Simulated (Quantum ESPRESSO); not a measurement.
## Pa: which magnetic order is lowest

A self-consistent run ends on one state, which hangs on the start. Several orders of Pa are started in Quantum ESPRESSO and their energies compared.

Calculated with Quantum ESPRESSO 7.5; PBE; plane waves with unnamed-code NC SR PBE actinides with PseudoDojo potentials, no spin-orbit coupling.

### 1. Set-up

Symmetry: I4/mmm, No. 139, tetragonal system. The conventional cell has a = 3.925 Å, b = 3.925 Å, c = 3.238 Å, α = 90.00°, β = 90.00°, γ = 90.00°. Nearest to Pa lie 10 Pa at 3.21 to 3.24 Å.

The cell comes from the Crystallography Open Database.

### 2. Start 1: ferro +

The signs are those of the starting moments on the seeded atoms, the atoms that are given a moment.

File pw.in:

```
&CONTROL
  calculation = 'scf'
  prefix = 'pwscf'
  outdir = './tmp'
  pseudo_dir = './pseudo'
  disk_io = 'nowf'
/
&SYSTEM
  ibrav = 0
  celldm(1) = 8
  nat = 1
  ntyp = 1
  ecutwfc = 74
  nbnd = 18
  occupations = 'smearing'
  smearing = 'fd'
  degauss = 0.00220496
  nspin = 2
  starting_magnetization(1) = 0.0435
/
&ELECTRONS
  conv_thr = 2d-09
  electron_maxstep = 150
  mixing_beta = 0.15
/
ATOMIC_SPECIES
Pa    231.0359 Pa.upf
CELL_PARAMETERS alat
  -0.4635734399473    0.4635734399473    0.3824333244711
   0.4635734399473   -0.4635734399473    0.3824333244711
   0.4635734399473    0.4635734399473   -0.3824333244711
ATOMIC_POSITIONS crystal
Pa      0.0000000000    0.0000000000    0.0000000000
K_POINTS automatic
8 8 8 0 0 0
```

Launch:

```bash
$ OMP_NUM_THREADS=1 mpirun -n 8 pw.x -nk 8 -in pw.in > pw.out
```

The program printed:

```text
Program PWSCF v.7.5 starts

     Message from routine setup:
     using ibrav=0 with symmetry is DISCOURAGED, use correct ibrav instead

     K-points division:     npool     =       8
     Subspace diagonalization in iterative solution of the eigenvalue problem:

     G-vector sticks info
     --------------------
     sticks:   dense  smooth     PW     G-vecs:    dense   smooth      PW
     Sum         753     753    261                14513    14513    2977

     Using Slab Decomposition

     bravais-lattice index     =            0
     lattice parameter (alat)  =       8.0000  a.u.
     unit-cell volume          =     168.3150 (a.u.)^3
     number of atoms/cell      =            1
     number of atomic types    =            1
     number of electrons       =        23.00
     number of Kohn-Sham states=           18
     kinetic-energy cutoff     =      74.0000  Ry
     charge density cutoff     =     296.0000  Ry
     scf convergence threshold =      2.0E-09
     mixing beta               =       0.1500
     number of iterations used =            8  plain     mixing
     Exchange-correlation= PBE
                           (   1   4   3   4   0   0   0)

     celldm(1)=   8.000000  celldm(2)=   0.000000  celldm(3)=   0.000000
     celldm(4)=   0.000000  celldm(5)=   0.000000  celldm(6)=   0.000000

     crystal axes: (cart. coord. in units of alat)
               a(1) = (  -0.463573   0.463573   0.382433 )
               a(2) = (   0.463573  -0.463573   0.382433 )
               a(3) = (   0.463573   0.463573  -0.382433 )

     reciprocal axes: (cart. coord. in units 2 pi/alat)
               b(1) = (  0.000000  1.078578  1.307417 )
               b(2) = (  1.078578  0.000000  1.307417 )
               b(3) = (  1.078578  1.078578  0.000000 )

     PseudoPot. # 1 for Pa read from file:
     Pa.upf
     Pseudo is Norm-conserving + core correction, Zval = 23.0
     Generated using ONCVPSP code by D. R. Hamann
     Using radial grid of 1658 points,  8 beta functions with:
                l(1) =   0
                l(2) =   0
                l(3) =   1
                l(4) =   1
                l(5) =   2
                l(6) =   2
                l(7) =   3
                l(8) =   3

     atomic species   valence    mass     pseudopotential
     Pa               23.00   231.03590     Pa( 1.00)

     Starting magnetic structure
     atomic species   magnetization
     Pa              0.043

     16 Sym. Ops., with inversion, found

   Cartesian axes

     site n.     atom                  positions (alat units)
         1        Pa     tau(   1) = (   0.0000000   0.0000000   0.0000000  )

     number of k points=    59  Fermi-Dirac smearing, width (Ry)=  0.0022
                       cart. coord. in units 2pi/alat
        k(    1) = (   0.0000000   0.0000000   0.0000000), wk =   0.0019531
        k(    2) = (   0.1348222   0.1348222   0.0000000), wk =   0.0078125
        k(    3) = (   0.2696444   0.2696444   0.0000000), wk =   0.0078125
        k(    4) = (   0.4044667   0.4044667   0.0000000), wk =   0.0078125
        k(    5) = (  -0.5392889  -0.5392889   0.0000000), wk =   0.0039062
        [... 54 further k-points ...]

     Dense  grid:    14513 G-vectors     FFT dimensions: (  36,  36,  36)

     Check: negative core charge=   -0.000003
     Generating pointlists ...
     new r_m :   0.3131 (alat units)  2.5046 (a.u.) for type    1

     Initial potential from superposition of free atoms

     starting charge      22.9938, renormalised to      23.0000
     Starting wfcs are   22 randomized atomic wfcs

     Self-consistent Calculation

     iteration #  1     ecut=    74.00 Ry     beta= 0.15
     Davidson diagonalization with overlap
     ethr =  1.00E-02,  avg # of iterations =  2.0

     total energy              =    -386.68124645 Ry
     estimated scf accuracy    <       0.41682207 Ry

     total magnetization       =     0.30 Bohr mag/cell
     absolute magnetization    =     0.30 Bohr mag/cell

     iteration #  2     ecut=    74.00 Ry     beta= 0.15
     Davidson diagonalization with overlap
     ethr =  1.81E-03,  avg # of iterations =  1.4

     total energy              =    -386.55613264 Ry
     estimated scf accuracy    <       0.21416540 Ry

     total magnetization       =     0.37 Bohr mag/cell
     absolute magnetization    =     0.37 Bohr mag/cell

     iteration #  3     ecut=    74.00 Ry     beta= 0.15
     Davidson diagonalization with overlap
     ethr =  9.31E-04,  avg # of iterations =  4.1

     total energy              =    -386.60752479 Ry
     estimated scf accuracy    <       0.04695636 Ry

     total magnetization       =     0.56 Bohr mag/cell
     absolute magnetization    =     0.56 Bohr mag/cell

     [... further iterations left out ...]

     iteration # 18     ecut=    74.00 Ry     beta= 0.15
     Davidson diagonalization with overlap
     ethr =  2.27E-09,  avg # of iterations =  3.4

     total energy              =    -386.62907373 Ry
     estimated scf accuracy    <       0.00000005 Ry

     total magnetization       =     0.00 Bohr mag/cell
     absolute magnetization    =     0.00 Bohr mag/cell

     iteration # 19     ecut=    74.00 Ry     beta= 0.15
     Davidson diagonalization with overlap
     ethr =  2.38E-10,  avg # of iterations =  3.2

     total energy              =    -386.62907375 Ry
     estimated scf accuracy    <          9.9E-09 Ry

     total magnetization       =     0.00 Bohr mag/cell
     absolute magnetization    =     0.00 Bohr mag/cell

     iteration # 20     ecut=    74.00 Ry     beta= 0.15
     Davidson diagonalization with overlap
     ethr =  4.31E-11,  avg # of iterations =  4.9

     total energy              =    -386.62907375 Ry
     estimated scf accuracy    <       0.00000010 Ry

     total magnetization       =     0.00 Bohr mag/cell
     absolute magnetization    =     0.00 Bohr mag/cell

     iteration # 21     ecut=    74.00 Ry     beta= 0.15
     Davidson diagonalization with overlap
     ethr =  4.31E-11,  avg # of iterations =  4.8

     Magnetic moment per site  (integrated on atomic sphere of radius R)
     atom   1 (R=0.313)  charge= 20.4517  magn= -0.0000

     End of self-consistent calculation

     Number of k-points >= 100: set verbosity='high' to print the bands.

     the Fermi energy is    24.3852 ev

!    total energy              =    -386.62907378 Ry
     estimated scf accuracy    <          1.1E-09 Ry
     smearing contrib. (-TS)   =      -0.00079900 Ry
     internal energy E=F+TS    =    -386.62827478 Ry

     The total energy is F=E-TS. E is the sum of the following terms:
     one-electron contribution =    -139.33298233 Ry
     hartree contribution      =      70.69819261 Ry
     xc contribution           =     -41.66353236 Ry
     ewald contribution        =    -276.32995269 Ry

     total magnetization       =    -0.00 Bohr mag/cell
     absolute magnetization    =     0.00 Bohr mag/cell

     convergence has been achieved in  21 iterations

=------------------------------------------------------------------------------=
   JOB DONE.
=------------------------------------------------------------------------------=
```

It took 38 s on 8 MPI ranks of Arm Neoverse N1, shared host; peak memory 0.48 GiB; 4.8 min of CPU time.

The spin moment in the atom's sphere vanishes on all atoms.

This step gave:

```yaml
smearing_term_ts: 0.01087 eV
magnetization: 0 μB
absolute_magnetization: 0 μB
final_state: non-magnetic
```

### 3. Run 2, typed as antiferro q=(0,0,1/2) +−

The cell is doubled to 2 atoms to hold this order. The wavevector q is in fractions of the reciprocal vectors of the crystal's primitive cell, as the cells of these inputs are built from it; moments change sign between cells as cos(2π q·R).

File pw.in:

```
&CONTROL
  calculation = 'scf'
  prefix = 'pwscf'
  outdir = './tmp'
  pseudo_dir = './pseudo'
  disk_io = 'nowf'
/
&SYSTEM
  ibrav = 0
  celldm(1) = 8
  nat = 2
  ntyp = 2
  ecutwfc = 74
  nbnd = 31
  occupations = 'smearing'
  smearing = 'fd'
  degauss = 0.00220496
  nspin = 2
  starting_magnetization(1) = 0.0435
  starting_magnetization(2) = -0.0435
/
&ELECTRONS
  conv_thr = 4d-09
  electron_maxstep = 150
  mixing_beta = 0.15
/
ATOMIC_SPECIES
Pa1   231.0359 Pa.upf
Pa2   231.0359 Pa.upf
CELL_PARAMETERS alat
  -0.4635734399473    0.4635734399473    0.3824333244711
   0.4635734399473   -0.4635734399473    0.3824333244711
   0.9271468798945    0.9271468798945   -0.7648666489423
ATOMIC_POSITIONS crystal
Pa1     0.0000000000    0.0000000000    0.0000000000
Pa2     0.0000000000    0.0000000000    0.5000000000
K_POINTS automatic
8 8 4 0 0 0
```

The program printed:

```text
[banner, memory and clock lines left out]
Program PWSCF v.7.5 starts

     Message from routine setup:
     using ibrav=0 with symmetry is DISCOURAGED, use correct ibrav instead

     bravais-lattice index     =            0
     lattice parameter (alat)  =       8.0000  a.u.
     unit-cell volume          =     336.6300 (a.u.)^3
     number of atoms/cell      =            2
     number of atomic types    =            2
     number of electrons       =        46.00
     number of Kohn-Sham states=           31
     kinetic-energy cutoff     =      74.0000  Ry
     charge density cutoff     =     296.0000  Ry
     scf convergence threshold =      4.0E-09
     mixing beta               =       0.1500
     number of iterations used =            8  plain     mixing
     Exchange-correlation= PBE
                           (   1   4   3   4   0   0   0)

     celldm(1)=   8.000000  celldm(2)=   0.000000  celldm(3)=   0.000000
     celldm(4)=   0.000000  celldm(5)=   0.000000  celldm(6)=   0.000000

     crystal axes: (cart. coord. in units of alat)
               a(1) = (  -0.463573   0.463573   0.382433 )
               a(2) = (   0.463573  -0.463573   0.382433 )
               a(3) = (   0.927147   0.927147  -0.764867 )

     reciprocal axes: (cart. coord. in units 2 pi/alat)
               b(1) = (  0.000000  1.078578  1.307417 )
               b(2) = (  1.078578  0.000000  1.307417 )
               b(3) = (  0.539289  0.539289  0.000000 )

     PseudoPot. # 1 for Pa read from file:
     Pa.upf
     Pseudo is Norm-conserving + core correction, Zval = 23.0

     PseudoPot. # 2 for Pa read from file:
     Pa.upf
     Pseudo is Norm-conserving + core correction, Zval = 23.0

     atomic species   valence    mass     pseudopotential
     Pa1              23.00   231.03590     Pa( 1.00)
     Pa2              23.00   231.03590     Pa( 1.00)

     Starting magnetic structure
     atomic species   magnetization
     Pa1             0.043
     Pa2            -0.043

      8 Sym. Ops., with inversion, found

   Cartesian axes

     site n.     atom                  positions (alat units)
         1        Pa1    tau(   1) = (   0.0000000   0.0000000   0.0000000  )
         2        Pa2    tau(   2) = (   0.4635734   0.4635734  -0.3824333  )

     number of k points=    55  Fermi-Dirac smearing, width (Ry)=  0.0022
                       cart. coord. in units 2pi/alat
        k(    1) = (   0.0000000   0.0000000   0.0000000), wk =   0.0039062
        k(    2) = (   0.1348222   0.1348222   0.0000000), wk =   0.0078125
        k(    3) = (  -0.2696444  -0.2696444   0.0000000), wk =   0.0039062
        k(    4) = (   0.1348222   0.0000000   0.1634272), wk =   0.0312500
        k(    5) = (   0.2696444   0.1348222   0.1634272), wk =   0.0312500
        [... 50 further k-points ...]

     Dense  grid:    28977 G-vectors     FFT dimensions: (  36,  36,  72)

     Check: negative core charge=   -0.000003
     Generating pointlists ...
     new r_m :   0.3131 (alat units)  2.5046 (a.u.) for type    1
     new r_m :   0.3131 (alat units)  2.5046 (a.u.) for type    2

     Initial potential from superposition of free atoms

     starting charge      45.9876, renormalised to      46.0000
     Starting wfcs are   44 randomized atomic wfcs

     Self-consistent Calculation

     iteration #  1     ecut=    74.00 Ry     beta= 0.15
     Davidson diagonalization with overlap
     ethr =  1.00E-02,  avg # of iterations =  2.0

     total energy              =    -773.36254142 Ry
     estimated scf accuracy    <       0.83274948 Ry

     total magnetization       =    -0.00 Bohr mag/cell
     absolute magnetization    =     0.38 Bohr mag/cell

     iteration #  2     ecut=    74.00 Ry     beta= 0.15
     Davidson diagonalization with overlap
     ethr =  1.81E-03,  avg # of iterations =  1.7

     total energy              =    -773.08462067 Ry
     estimated scf accuracy    <       0.45064441 Ry

     total magnetization       =    -0.00 Bohr mag/cell
     absolute magnetization    =     0.43 Bohr mag/cell

     [... further iterations left out ...]

     iteration # 21     ecut=    74.00 Ry     beta= 0.15
     Davidson diagonalization with overlap
     ethr =  8.67E-11,  avg # of iterations =  7.9

     total energy              =    -773.25814752 Ry
     estimated scf accuracy    <       0.00000009 Ry

     total magnetization       =     0.00 Bohr mag/cell
     absolute magnetization    =     0.00 Bohr mag/cell

     iteration # 22     ecut=    74.00 Ry     beta= 0.15
     Davidson diagonalization with overlap
     ethr =  8.67E-11,  avg # of iterations =  6.3

     Magnetic moment per site  (integrated on atomic sphere of radius R)
     atom   1 (R=0.313)  charge= 20.4517  magn=  0.0002
     atom   2 (R=0.313)  charge= 20.4517  magn= -0.0000

     End of self-consistent calculation

     Number of k-points >= 100: set verbosity='high' to print the bands.

     the Fermi energy is    24.3851 ev

!    total energy              =    -773.25814756 Ry
     estimated scf accuracy    <          2.9E-09 Ry
     smearing contrib. (-TS)   =      -0.00159802 Ry
     internal energy E=F+TS    =    -773.25654954 Ry

     The total energy is F=E-TS. E is the sum of the following terms:
     one-electron contribution =    -278.66681073 Ry
     hartree contribution      =     141.39736549 Ry
     xc contribution           =     -83.32719892 Ry
     ewald contribution        =    -552.65990539 Ry

     total magnetization       =     0.00 Bohr mag/cell
     absolute magnetization    =     0.00 Bohr mag/cell

     convergence has been achieved in  22 iterations
```

The job ended after 2.6 min (8 MPI ranks; peak memory 0.77 GiB).

Spin moment in the atom's sphere by atom:

| atom | spin moment in the atom's sphere (μB) |
| --- | --- |
| Pa1 | 0.0002 |
| Pa2 | 0.0000 |

This step gave:

* smearing term TS: 0.02174 eV
* magnetization: 0 μB
* absolute magnetization: 0 μB
* final state: non-magnetic

### 4. Run 3, typed as no spin polarisation

File pw.in:

```
&CONTROL
  calculation = 'scf'
  prefix = 'pwscf'
  outdir = './tmp'
  pseudo_dir = './pseudo'
  disk_io = 'nowf'
/
&SYSTEM
  ibrav = 0
  celldm(1) = 8
  nat = 1
  ntyp = 1
  ecutwfc = 74
  nbnd = 18
  occupations = 'smearing'
  smearing = 'fd'
  degauss = 0.00220496
/
&ELECTRONS
  conv_thr = 2d-09
  electron_maxstep = 150
  mixing_beta = 0.15
/
ATOMIC_SPECIES
Pa    231.0359 Pa.upf
CELL_PARAMETERS alat
  -0.4635734399473    0.4635734399473    0.3824333244711
   0.4635734399473   -0.4635734399473    0.3824333244711
   0.4635734399473    0.4635734399473   -0.3824333244711
ATOMIC_POSITIONS crystal
Pa      0.0000000000    0.0000000000    0.0000000000
K_POINTS automatic
8 8 8 0 0 0
```

The program printed:

```text
     [... lines left out ...]
Program PWSCF v.7.5 starts
     [... lines left out ...]
     number of atoms/cell      =            1
     [... lines left out ...]
     number of electrons       =        23.00
     number of Kohn-Sham states=           18
     kinetic-energy cutoff     =      74.0000  Ry
     charge density cutoff     =     296.0000  Ry
     scf convergence threshold =      2.0E-09
     [... lines left out ...]
     16 Sym. Ops., with inversion, found
     [... lines left out ...]
     number of k points=    59  Fermi-Dirac smearing, width (Ry)=  0.0022
     [... lines left out ...]
     iteration # 13     ecut=    74.00 Ry     beta= 0.15
     [... lines left out ...]
     the Fermi energy is    24.3851 ev
!    total energy              =    -386.62907580 Ry
     estimated scf accuracy    <          7.3E-10 Ry
     smearing contrib. (-TS)   =      -0.00079901 Ry
     [... lines left out ...]
     convergence has been achieved in  13 iterations
```

It took 14 s on 8 MPI ranks; peak memory 0.42 GiB.

Read from the output:

```
smearing term TS : 0.01087 eV
final state      : non-magnetic (no spin polarisation)
```

### 5. Energies of the orders

An order is kept where moments of 0.15 μB or more survive with the typed signs; meshes match where a doubled cell samples the same k points as the first cell.

Orders:

```csv
start,final state,typed order kept,energy over the lowest (meV a seeded atom),largest site moment (μB),net moment (μB a cell of the first run),mesh matched,CPU time (s)
ferro +,non-magnetic,no,0.02749,0,0,yes,290.3
"antiferro q=(0,0,1/2) +-",non-magnetic,no,0.0275,0,0,yes,1213
no spin polarisation,non-magnetic,-,0,0,0,yes,105.1
```

### 6. Results

- lowest state found: non-magnetic (from ferro +, antiferro q=(0,0,1/2) +- and no spin polarisation)
- largest site moment: 0 μB

**Reading.** The lowest state carries no moment, and no start kept one. This is the lowest of 3 collinear or spinless starts, no proof of the ground state. In actinides spin–orbit coupling is as strong as exchange, so runs without it are a rough guide, and the orbital moment opposes and can exceed the spin moment in the light ones.

[Logs and program files are shortened in this print: banners, set-up blocks, solver, clock and traceback lines can be left out without a mark of their own.]

[Logs are printed without paths, hosts, clocks, repeated set-up lines and the standing remarks that a program may print on its own settings, such as how far it seeks lower states.]

[Hosts, paths, dates, database ids (printed as entryN), source tags and the programs' standing remarks are cut or masked in the printed files.]

[Where a cell is said to come from a database of computed structures, the database is the Materials Project.]
